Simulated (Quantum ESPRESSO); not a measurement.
# How the functional moves the magnetism of VS2, part 2 of 3

How much do the magnetic results of VS2 hang on the functional?

Quantum ESPRESSO 7.5; LDA; plane waves with GBRV 1.5 LDA potentials, no spin-orbit coupling (settings of the first rung).

So far, largest moment (μB): step 2 (rung 1, start ferro +, LDA GBRV, Quantum ESPRESSO) 0.363; step 4 (rung 2, start ferro +, PBEsol GBRV, Quantum ESPRESSO) 0.555; step 6 (rung 3, start ferro +, PBE GBRV, Quantum ESPRESSO) 0.625.

## Step 7: Rung 3, start antiferro q=(0,1/2,1/2) +-

Level of this step: PBE; plane waves with GBRV 1.5 PBE potentials, no spin-orbit coupling (Quantum ESPRESSO).

File pw.in:

```
&CONTROL
  calculation = 'scf'
  prefix = 'pwscf'
  outdir = './tmp'
  pseudo_dir = './pseudo'
  disk_io = 'nowf'
/
&SYSTEM
  ibrav = 0
  celldm(1) = 8
  nat = 6
  ntyp = 3
  ecutwfc = 40
  ecutrho = 280
  nbnd = 35
  occupations = 'smearing'
  smearing = 'fd'
  degauss = 0.00367493
  nspin = 2
  starting_magnetization(1) = 0.1538
  starting_magnetization(2) = -0.1538
  starting_magnetization(3) = 0
/
&ELECTRONS
  conv_thr = 1.2d-08
  electron_maxstep = 150
  mixing_beta = 0.3
/
ATOMIC_SPECIES
V1     50.9415 v_pbe_v1.4.uspp.F.UPF
V2     50.9415 v_pbe_v1.4.uspp.F.UPF
S      32.0600 s_pbe_v1.4.uspp.F.UPF
CELL_PARAMETERS alat
   0.7723464748984    0.0000000000000    0.0000000000000
  -0.7723464749220    1.3377433355775    0.0000000000000
  -0.3861732374610    0.6688716677888    1.4014850903811
ATOMIC_POSITIONS crystal
V1      0.0000000000    0.0000000000    0.0000000000
V2      0.0000000000    0.5000000000    0.0000000000
S       0.6666666700    0.7863550000    0.7606233300
S       0.6666666700    0.2863550000    0.7606233300
S       0.3333333300    0.2136450000    0.2393766700
S       0.3333333300    0.7136450000    0.2393766700
K_POINTS automatic
8 4 4 0 0 0
```

Run with:

```console
$ OMP_NUM_THREADS=1 mpirun -n 2 pw.x -nk 2 -in pw.in > pw.out
```

The program printed:

```text
     [... lines left out ...]
Program PWSCF v.7.5 starts
     [... lines left out ...]
     number of atoms/cell      =            6
     [... lines left out ...]
     number of electrons       =        50.00
     number of Kohn-Sham states=           35
     kinetic-energy cutoff     =      40.0000  Ry
     charge density cutoff     =     280.0000  Ry
     scf convergence threshold =      1.2E-08
     [... lines left out ...]
      4 Sym. Ops., with inversion, found
     [... lines left out ...]
     number of k points=    56  Fermi-Dirac smearing, width (Ry)=  0.0037
     [... lines left out ...]
     iteration # 31     ecut=    40.00 Ry     beta= 0.30
     [... lines left out ...]
     Magnetic moment per site  (integrated on atomic sphere of radius R)
     atom   1 (R=0.230)  charge= 10.6743  magn= -0.0032
     atom   2 (R=0.230)  charge= 10.6743  magn=  0.0040
     atom   3 (R=0.230)  charge=  3.9789  magn= -0.0001
     atom   4 (R=0.230)  charge=  3.9789  magn=  0.0001
     atom   5 (R=0.230)  charge=  3.9789  magn= -0.0001
     atom   6 (R=0.230)  charge=  3.9789  magn=  0.0001
     [... lines left out ...]
     the Fermi energy is     8.2943 ev
!    total energy              =    -386.91641260 Ry
     estimated scf accuracy    <          9.2E-09 Ry
     smearing contrib. (-TS)   =      -0.00424030 Ry
     [... lines left out ...]
     total magnetization       =     0.00 Bohr mag/cell
     absolute magnetization    =     0.01 Bohr mag/cell
     convergence has been achieved in  31 iterations
```

The job ended after 6.9 min (2 MPI ranks of Arm Neoverse V1, shared host; peak memory 0.58 GiB; 14 min of CPU time).

This step gave:

| Quantity | Value |
| --- | --- |
| magnetization | 0 μB |
| final state | non-magnetic |
| largest moment | 0 μB |

## Step 8: Rung 4, start ferro +

File pw.in:

```
&CONTROL
  calculation = 'scf'
  prefix = 'pwscf'
  outdir = './tmp'
  pseudo_dir = './pseudo'
  disk_io = 'nowf'
/
&SYSTEM
  ibrav = 0
  celldm(1) = 8
  nat = 3
  ntyp = 2
  ecutwfc = 40
  ecutrho = 280
  nbnd = 21
  input_dft = 'wc'
  occupations = 'smearing'
  smearing = 'fd'
  degauss = 0.00367493
  nspin = 2
  starting_magnetization(1) = 0.1538
  starting_magnetization(2) = 0
/
&ELECTRONS
  conv_thr = 6d-09
  electron_maxstep = 150
  mixing_beta = 0.3
/
ATOMIC_SPECIES
V      50.9415 v_pbe_v1.4.uspp.F.UPF
S      32.0600 s_pbe_v1.4.uspp.F.UPF
CELL_PARAMETERS alat
   0.7723464748984    0.0000000000000    0.0000000000000
  -0.3861732374610    0.6688716677888    0.0000000000000
   0.0000000000000    0.0000000000000    1.4014850903811
ATOMIC_POSITIONS crystal
V       0.0000000000    0.0000000000    0.0000000000
S       0.6666666700    0.3333333300    0.7606233300
S       0.3333333300    0.6666666700    0.2393766700
K_POINTS automatic
8 8 4 0 0 0
```

The program printed:

```text
     [... lines left out ...]
Program PWSCF v.7.5 starts
     [... lines left out ...]
     number of atoms/cell      =            3
     [... lines left out ...]
     number of electrons       =        25.00
     number of Kohn-Sham states=           21
     kinetic-energy cutoff     =      40.0000  Ry
     charge density cutoff     =     280.0000  Ry
     scf convergence threshold =      6.0E-09
     [... lines left out ...]
     12 Sym. Ops., with inversion, found
     [... lines left out ...]
     number of k points=    35  Fermi-Dirac smearing, width (Ry)=  0.0037
     [... lines left out ...]
     iteration # 14     ecut=    40.00 Ry     beta= 0.30
     [... lines left out ...]
     Magnetic moment per site  (integrated on atomic sphere of radius R)
     atom   1 (R=0.230)  charge= 10.6796  magn=  0.5721
     atom   2 (R=0.230)  charge=  3.9632  magn= -0.0256
     atom   3 (R=0.230)  charge=  3.9632  magn= -0.0256
     [... lines left out ...]
     the Fermi energy is     8.2268 ev
!    total energy              =    -193.26258201 Ry
     estimated scf accuracy    <          3.4E-09 Ry
     smearing contrib. (-TS)   =      -0.00086971 Ry
     [... lines left out ...]
     total magnetization       =     0.63 Bohr mag/cell
     absolute magnetization    =     0.80 Bohr mag/cell
     convergence has been achieved in  14 iterations
```

The job ended after 26 s (2 MPI ranks; peak memory 0.28 GiB).

This step gave:

```yaml
magnetization: 0.633 μB
final_state: ferromagnetic
largest_moment: 0.5721 μB
```

## Step 9: Rung 4, start antiferro q=(0,1/2,1/2) +-

File pw.in:

```
&CONTROL
  calculation = 'scf'
  prefix = 'pwscf'
  outdir = './tmp'
  pseudo_dir = './pseudo'
  disk_io = 'nowf'
/
&SYSTEM
  ibrav = 0
  celldm(1) = 8
  nat = 6
  ntyp = 3
  ecutwfc = 40
  ecutrho = 280
  nbnd = 35
  input_dft = 'wc'
  occupations = 'smearing'
  smearing = 'fd'
  degauss = 0.00367493
  nspin = 2
  starting_magnetization(1) = 0.1538
  starting_magnetization(2) = -0.1538
  starting_magnetization(3) = 0
/
&ELECTRONS
  conv_thr = 1.2d-08
  electron_maxstep = 150
  mixing_beta = 0.3
/
ATOMIC_SPECIES
V1     50.9415 v_pbe_v1.4.uspp.F.UPF
V2     50.9415 v_pbe_v1.4.uspp.F.UPF
S      32.0600 s_pbe_v1.4.uspp.F.UPF
CELL_PARAMETERS alat
   0.7723464748984    0.0000000000000    0.0000000000000
  -0.7723464749220    1.3377433355775    0.0000000000000
  -0.3861732374610    0.6688716677888    1.4014850903811
ATOMIC_POSITIONS crystal
V1      0.0000000000    0.0000000000    0.0000000000
V2      0.0000000000    0.5000000000    0.0000000000
S       0.6666666700    0.7863550000    0.7606233300
S       0.6666666700    0.2863550000    0.7606233300
S       0.3333333300    0.2136450000    0.2393766700
S       0.3333333300    0.7136450000    0.2393766700
K_POINTS automatic
8 4 4 0 0 0
```

The program printed:

```text
     [... lines left out ...]
Program PWSCF v.7.5 starts
     [... lines left out ...]
     number of atoms/cell      =            6
     [... lines left out ...]
     number of electrons       =        50.00
     number of Kohn-Sham states=           35
     kinetic-energy cutoff     =      40.0000  Ry
     charge density cutoff     =     280.0000  Ry
     scf convergence threshold =      1.2E-08
     [... lines left out ...]
      4 Sym. Ops., with inversion, found
     [... lines left out ...]
     number of k points=    56  Fermi-Dirac smearing, width (Ry)=  0.0037
     [... lines left out ...]
     iteration # 27     ecut=    40.00 Ry     beta= 0.30
     [... lines left out ...]
     Magnetic moment per site  (integrated on atomic sphere of radius R)
     atom   1 (R=0.230)  charge= 10.6779  magn=  0.0002
     atom   2 (R=0.230)  charge= 10.6779  magn= -0.0012
     atom   3 (R=0.230)  charge=  3.9601  magn=  0.0000
     atom   4 (R=0.230)  charge=  3.9601  magn= -0.0000
     atom   5 (R=0.230)  charge=  3.9601  magn=  0.0000
     atom   6 (R=0.230)  charge=  3.9601  magn= -0.0000
     [... lines left out ...]
     the Fermi energy is     8.1993 ev
!    total energy              =    -386.52279173 Ry
     estimated scf accuracy    <          9.0E-09 Ry
     smearing contrib. (-TS)   =      -0.00410044 Ry
     [... lines left out ...]
     total magnetization       =    -0.00 Bohr mag/cell
     absolute magnetization    =     0.00 Bohr mag/cell
     convergence has been achieved in  27 iterations
```

Run time: 5.9 min. Hardware: 2 MPI ranks; peak memory 0.58 GiB; 12 min of CPU time.

Numbers from this step:

```yaml
magnetization: 0 μB
final_state: non-magnetic
largest_moment: 0 μB
```

## Step 10: Rung 5, start ferro +

File pw.in:

```
&CONTROL
  calculation = 'scf'
  prefix = 'pwscf'
  outdir = './tmp'
  pseudo_dir = './pseudo'
  disk_io = 'nowf'
/
&SYSTEM
  ibrav = 0
  celldm(1) = 8
  nat = 3
  ntyp = 2
  ecutwfc = 40
  ecutrho = 280
  nbnd = 21
  input_dft = 'revpbe'
  occupations = 'smearing'
  smearing = 'fd'
  degauss = 0.00367493
  nspin = 2
  starting_magnetization(1) = 0.1538
  starting_magnetization(2) = 0
/
&ELECTRONS
  conv_thr = 6d-09
  electron_maxstep = 150
  mixing_beta = 0.3
/
ATOMIC_SPECIES
V      50.9415 v_pbe_v1.4.uspp.F.UPF
S      32.0600 s_pbe_v1.4.uspp.F.UPF
CELL_PARAMETERS alat
   0.7723464748984    0.0000000000000    0.0000000000000
  -0.3861732374610    0.6688716677888    0.0000000000000
   0.0000000000000    0.0000000000000    1.4014850903811
ATOMIC_POSITIONS crystal
V       0.0000000000    0.0000000000    0.0000000000
S       0.6666666700    0.3333333300    0.7606233300
S       0.3333333300    0.6666666700    0.2393766700
K_POINTS automatic
8 8 4 0 0 0
```

The program printed:

```text
     [... lines left out ...]
Program PWSCF v.7.5 starts
     [... lines left out ...]
     number of atoms/cell      =            3
     [... lines left out ...]
     number of electrons       =        25.00
     number of Kohn-Sham states=           21
     kinetic-energy cutoff     =      40.0000  Ry
     charge density cutoff     =     280.0000  Ry
     scf convergence threshold =      6.0E-09
     [... lines left out ...]
     12 Sym. Ops., with inversion, found
     [... lines left out ...]
     number of k points=    35  Fermi-Dirac smearing, width (Ry)=  0.0037
     [... lines left out ...]
     iteration # 14     ecut=    40.00 Ry     beta= 0.30
     [... lines left out ...]
     Magnetic moment per site  (integrated on atomic sphere of radius R)
     atom   1 (R=0.230)  charge= 10.6728  magn=  0.6675
     atom   2 (R=0.230)  charge=  3.9935  magn= -0.0419
     atom   3 (R=0.230)  charge=  3.9935  magn= -0.0419
     [... lines left out ...]
     the Fermi energy is     8.3851 ev
!    total energy              =    -193.52865908 Ry
     estimated scf accuracy    <          1.1E-09 Ry
     smearing contrib. (-TS)   =      -0.00084347 Ry
     [... lines left out ...]
     total magnetization       =     0.71 Bohr mag/cell
     absolute magnetization    =     0.95 Bohr mag/cell
     convergence has been achieved in  14 iterations
```

Elapsed: 26 s, on 2 MPI ranks; peak memory 0.25 GiB; 52 s of CPU time.

This step gave:

- magnetization: 0.706 μB
- final state: ferromagnetic
- largest moment: 0.6675 μB

## Step 11: Rung 5, start antiferro q=(0,1/2,1/2) +-

File pw.in:

```
&CONTROL
  calculation = 'scf'
  prefix = 'pwscf'
  outdir = './tmp'
  pseudo_dir = './pseudo'
  disk_io = 'nowf'
/
&SYSTEM
  ibrav = 0
  celldm(1) = 8
  nat = 6
  ntyp = 3
  ecutwfc = 40
  ecutrho = 280
  nbnd = 35
  input_dft = 'revpbe'
  occupations = 'smearing'
  smearing = 'fd'
  degauss = 0.00367493
  nspin = 2
  starting_magnetization(1) = 0.1538
  starting_magnetization(2) = -0.1538
  starting_magnetization(3) = 0
/
&ELECTRONS
  conv_thr = 1.2d-08
  electron_maxstep = 150
  mixing_beta = 0.3
/
ATOMIC_SPECIES
V1     50.9415 v_pbe_v1.4.uspp.F.UPF
V2     50.9415 v_pbe_v1.4.uspp.F.UPF
S      32.0600 s_pbe_v1.4.uspp.F.UPF
CELL_PARAMETERS alat
   0.7723464748984    0.0000000000000    0.0000000000000
  -0.7723464749220    1.3377433355775    0.0000000000000
  -0.3861732374610    0.6688716677888    1.4014850903811
ATOMIC_POSITIONS crystal
V1      0.0000000000    0.0000000000    0.0000000000
V2      0.0000000000    0.5000000000    0.0000000000
S       0.6666666700    0.7863550000    0.7606233300
S       0.6666666700    0.2863550000    0.7606233300
S       0.3333333300    0.2136450000    0.2393766700
S       0.3333333300    0.7136450000    0.2393766700
K_POINTS automatic
8 4 4 0 0 0
```

The program printed:

```text
     [... lines left out ...]
Program PWSCF v.7.5 starts
     [... lines left out ...]
     number of atoms/cell      =            6
     [... lines left out ...]
     number of electrons       =        50.00
     number of Kohn-Sham states=           35
     kinetic-energy cutoff     =      40.0000  Ry
     charge density cutoff     =     280.0000  Ry
     scf convergence threshold =      1.2E-08
     [... lines left out ...]
      4 Sym. Ops., with inversion, found
     [... lines left out ...]
     number of k points=    56  Fermi-Dirac smearing, width (Ry)=  0.0037
     [... lines left out ...]
     iteration # 35     ecut=    40.00 Ry     beta= 0.30
     [... lines left out ...]
     Magnetic moment per site  (integrated on atomic sphere of radius R)
     atom   1 (R=0.230)  charge= 10.6706  magn=  0.0077
     atom   2 (R=0.230)  charge= 10.6706  magn= -0.0079
     atom   3 (R=0.230)  charge=  3.9895  magn=  0.0002
     atom   4 (R=0.230)  charge=  3.9895  magn= -0.0002
     atom   5 (R=0.230)  charge=  3.9895  magn=  0.0002
     atom   6 (R=0.230)  charge=  3.9895  magn= -0.0002
     [... lines left out ...]
     the Fermi energy is     8.3516 ev
!    total energy              =    -387.05317261 Ry
     estimated scf accuracy    <          6.8E-09 Ry
     smearing contrib. (-TS)   =      -0.00433512 Ry
     [... lines left out ...]
     total magnetization       =    -0.00 Bohr mag/cell
     absolute magnetization    =     0.02 Bohr mag/cell
     convergence has been achieved in  35 iterations
```

The job ended after 8 min (2 MPI ranks; peak memory 0.58 GiB; 16 min of CPU time).

Numbers from this step:

| Quantity | Value |
| --- | --- |
| magnetization | 0 μB |
| final state | non-magnetic |
| largest moment | 0.007903 μB |

## Step 12: Rung 6, start ferro +

File pw.in:

```
&CONTROL
  calculation = 'scf'
  prefix = 'pwscf'
  outdir = './tmp'
  pseudo_dir = './pseudo'
  disk_io = 'nowf'
/
&SYSTEM
  ibrav = 0
  celldm(1) = 8
  nat = 3
  ntyp = 2
  ecutwfc = 40
  ecutrho = 280
  nbnd = 21
  input_dft = 'rpbe'
  occupations = 'smearing'
  smearing = 'fd'
  degauss = 0.00367493
  nspin = 2
  starting_magnetization(1) = 0.1538
  starting_magnetization(2) = 0
/
&ELECTRONS
  conv_thr = 6d-09
  electron_maxstep = 150
  mixing_beta = 0.3
/
ATOMIC_SPECIES
V      50.9415 v_pbe_v1.4.uspp.F.UPF
S      32.0600 s_pbe_v1.4.uspp.F.UPF
CELL_PARAMETERS alat
   0.7723464748984    0.0000000000000    0.0000000000000
  -0.3861732374610    0.6688716677888    0.0000000000000
   0.0000000000000    0.0000000000000    1.4014850903811
ATOMIC_POSITIONS crystal
V       0.0000000000    0.0000000000    0.0000000000
S       0.6666666700    0.3333333300    0.7606233300
S       0.3333333300    0.6666666700    0.2393766700
K_POINTS automatic
8 8 4 0 0 0
```

The program printed:

```text
     [... lines left out ...]
Program PWSCF v.7.5 starts
     [... lines left out ...]
     number of atoms/cell      =            3
     [... lines left out ...]
     number of electrons       =        25.00
     number of Kohn-Sham states=           21
     kinetic-energy cutoff     =      40.0000  Ry
     charge density cutoff     =     280.0000  Ry
     scf convergence threshold =      6.0E-09
     [... lines left out ...]
     12 Sym. Ops., with inversion, found
     [... lines left out ...]
     number of k points=    35  Fermi-Dirac smearing, width (Ry)=  0.0037
     [... lines left out ...]
     iteration # 14     ecut=    40.00 Ry     beta= 0.30
     [... lines left out ...]
     Magnetic moment per site  (integrated on atomic sphere of radius R)
     atom   1 (R=0.230)  charge= 10.6717  magn=  0.6827
     atom   2 (R=0.230)  charge=  3.9975  magn= -0.0447
     atom   3 (R=0.230)  charge=  3.9975  magn= -0.0447
     [... lines left out ...]
     the Fermi energy is     8.4048 ev
!    total energy              =    -193.55613311 Ry
     estimated scf accuracy    <          9.7E-10 Ry
     smearing contrib. (-TS)   =      -0.00084075 Ry
     [... lines left out ...]
     total magnetization       =     0.72 Bohr mag/cell
     absolute magnetization    =     0.98 Bohr mag/cell
     convergence has been achieved in  14 iterations
```

Run time: 26 s. Hardware: 2 MPI ranks; peak memory 0.28 GiB; 52 s of CPU time.

Numbers from this step:

```
magnetization  : 0.718 μB
final state    : ferromagnetic
largest moment : 0.6827 μB
```

[end of part 2 of 3]

[Logs and program files are shortened in this print: banners, set-up blocks, solver, clock and traceback lines can be left out without a mark of their own.]

[Logs are printed without paths, hosts, clocks, repeated set-up lines and the standing remarks that a program may print on its own settings, such as how far it seeks lower states.]

[Hosts, paths, dates, database ids (printed as entryN), source tags and the programs' standing remarks are cut or masked in the printed files.]

[Where a cell is said to come from a database of computed structures, the database is the Materials Project.]
